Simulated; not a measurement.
# Bands by layer and vacuum level of monolayer HgBr2, part 3 of 3

How far below the vacuum do the levels of monolayer HgBr2 lie, and where along the normal do they sit? Spin–orbit coupling is left out of the bands unless a step names it.

DFT, r2SCAN, plane-wave PAW, default files, scalar-relativistic.

So far, gap on the k-mesh (eV): step 2 (the crystal that the slab is cut from) 2.04.

### 4. Bands by layer (continued)

Window up to 8.8 eV. Shell moments, by row:

```
element  shell  occupied states an atom  centre of occupied part (eV)  rms width of occupied part (eV)  centre up to the window's top (eV)  rms width up to the window's top (eV)
     Br     4s                    1.975                        -13.49                            1.842                              -13.29                                  2.576
     Br     4p                      5.5                        -1.585                            1.476                              -1.199                                   1.99
     Hg     6s                   0.8837                        -5.114                            3.469                             -0.5973                                  4.721
     Hg    6p*                   0.1759                        -2.015                            1.405                               7.472                                  1.828
     Hg     5d                    9.986                        -5.165                            1.265                              -5.161                                  1.281
```

Recipe: projected DOS times atomic cross section and asymmetry factor (linear light, 54.7° from the polarisation), occupied states only, Fermi edge at 20 K, a Lorentzian width of 0.2 eV growing by 0.05 eV per eV of binding energy, and a resolution of 0.6 eV. Each atom is damped by exp[−depth/(λ cos θ)], θ = 0° from the normal, λ from the universal curve. Curves are cut 10 eV under the photon energy, above any shell that the free atom's threshold puts out of reach, or at the lower edge of the window: 11.2 eV at 21.2 eV, 16.1 eV at 40.8 eV, 16.1 eV at 1486.7 eV, 16.1 eV at 2150 eV and 16.1 eV at 8047.8 eV. A star in tables and legends marks shells that hold the states left over by the projection (0.7 % of the filled ones), a stand-in for orbitals that the files don't project on. Matrix elements of the solid and inelastic losses aren't modelled, nor non-dipole terms, which matter above 3 keV.

Share of each shell in the spectrum's area (%), by photon energy:

| shell | 21.2 eV | 40.8 eV | 1486.7 eV | 2150 eV | 8047.8 eV |
| --- | --- | --- | --- | --- | --- |
| Br 4s | 0.0 | 0.6 | 11.5 | 12.0 | 20.7 |
| Br 4p | 64.5 | 5.5 | 22.4 | 19.9 | 14.6 |
| Hg 6s | 0.2 | 0.0 | 0.7 | 0.8 | 2.1 |
| Hg 5d | 35.2 | 93.9 | 65.4 | 67.3 | 62.5 |

Cross sections used, in Mb an electron:

```csv
shell,21.2 eV,40.8 eV,1486.7 eV,2150 eV,8047.8 eV
Br 4s,-,0.062,0.0013,6.3e-4,3.9e-5
Br 4p,3.2,0.20,8.7e-4,3.7e-4,9.9e-6
Hg 6s,0.13,0.016,3.3e-4,1.8e-4,1.7e-5
Hg 5d,1.9,4.1,0.0028,0.0014,4.7e-5
```

Regions along c: top from 10.2 to 14.6 Å, middle from 8.5 to 9.7 Å.

States with weight above 0.08 nearest the zero at K of the zone, within the window kept, -5.8 to 5.8 eV (levels that the program groups as degenerate share a row):

```
E (eV)  weight, total  weight, top  weight, middle
 -1.38           1.00         0.34            0.10
 -1.29           1.00         0.33            0.12
 -1.29           1.00         0.33            0.12
 -1.29           1.00         0.33            0.12
 -0.35           1.00         0.27            0.19
 -0.35           1.00         0.27            0.19
 -0.35           1.00         0.27            0.19
 -0.08           1.00         0.36            0.12
 -0.08           1.00         0.36            0.12
 -0.08           1.00         0.36            0.12
```

States with weight above 0.08 nearest the zero at Γ of the zone, within the window kept, -5.8 to 5.8 eV (levels that the program groups as degenerate share a row):

```
E (eV)  weight, total  weight, top  weight, middle
 -2.10           2.00         0.56            0.43
 -2.10           2.00         0.57            0.43
 -1.88           1.00         0.38            0.04
 -1.88           1.00         0.38            0.04
 -0.86           1.00         0.30            0.13
 -0.78           2.00         0.75            0.10
 -0.34           2.00         0.61            0.34
 -0.34           2.00         0.61            0.34
  0.00           2.00         0.71            0.29
  2.48           1.00         0.21            0.27
```

States with weight above 0.08 nearest the zero at M of the zone, within the window kept, -5.8 to 5.8 eV (levels that the program groups as degenerate share a row):

```
E (eV)  weight, total  weight, top  weight, middle
 -1.60           1.00         0.34            0.10
 -1.45           1.00         0.31            0.15
 -0.97           1.00         0.34            0.09
 -0.97           1.00         0.35            0.09
 -0.34           1.00         0.34            0.13
 -0.34           1.00         0.35            0.13
 -0.31           1.00         0.30            0.16
 -0.31           1.00         0.31            0.16
 -0.22           1.00         0.27            0.20
 -0.07           1.00         0.36            0.12
```

The largest force component on a free atom is 0.014 eV/Å, so the atoms are at rest for these settings too.

### 5. What came out

```json
{"ionisation potential": "7.38 eV", "electron affinity (Kohn–Sham)": "4.91 eV"}
```

What this shows: The valence top of monolayer HgBr2 lies 7.38 eV below the vacuum and the lowest empty level 4.91 eV. The gap on the path is direct at Γ. The scalar-relativistic gap is 0.43 eV wider than in the crystal as given, the usual direction, since the bands that disperse along the stacking narrow in few sheets; relaxation of the sheet may add to it. At 21.2 eV the valence spectrum has its highest listed peaks within 10.8 eV at 0.3 eV (Br 4p), 1.4 eV (Br 4p), 3.7 eV (Br 4p) and 5.4 eV (Hg 5d). At 1486.7 eV the valence spectrum has its highest listed peak within 13 eV at 5.4 eV (Hg 5d). The shell named is the one with most of the intensity, cross sections included, not always the one with most states there. In the main run, from 1486.7 eV towards hard X-rays the Br 4s share grows by 9 points, as its cross section falls more slowly with photon energy than those of the shells it gains on. The structure comes from a computed Materials Project entry, not from a measurement. The in-plane lattice is the parent's, not this functional's own, and band edges are sensitive to such strain. Semilocal functionals put filled localised shells such as Hg 5d too near the top of the filled states. The spectra rest on a 3×3×1 mesh, so closely spaced maxima can be ripples of the mesh. Spin–orbit coupling is left out, which matters for the heavy atoms here. The affinity uses the Kohn–Sham gap, which is too small, so the true affinity is lower and the true ionisation potential usually higher.

What the underlying runs cost (HgBr2, 9 atoms, cutoff 500 eV), all on 4 threads of Arm Neoverse V2, shared host:

| run | level | k-mesh | dense mesh | wall time |
| --- | --- | --- | --- | --- |
| SCF, fields at the nuclei and DOS | r2SCAN | 6×6×4 | 6×6×6 | 60 s |
| relaxation of atoms | r2SCAN+D3(BJ) | 3×3×1 | – | 56 s |
| SCF, states at listed k-points, fields at the nuclei and DOS | r2SCAN | 3×3×1 | – | 2.4 min |

[Logs are printed without paths, hosts, clocks, repeated set-up lines and the standing remarks that a program may print on its own settings, such as how far it seeks lower states.]

[Hosts, paths, dates, database ids (printed as entryN), source tags and the programs' standing remarks are cut or masked in the printed files.]

[Maps of the electrostatic potential energy from the program leave out the sawtooth potential of an applied field or a dipole correction, so their vacuum need not be flat; work functions include it.]
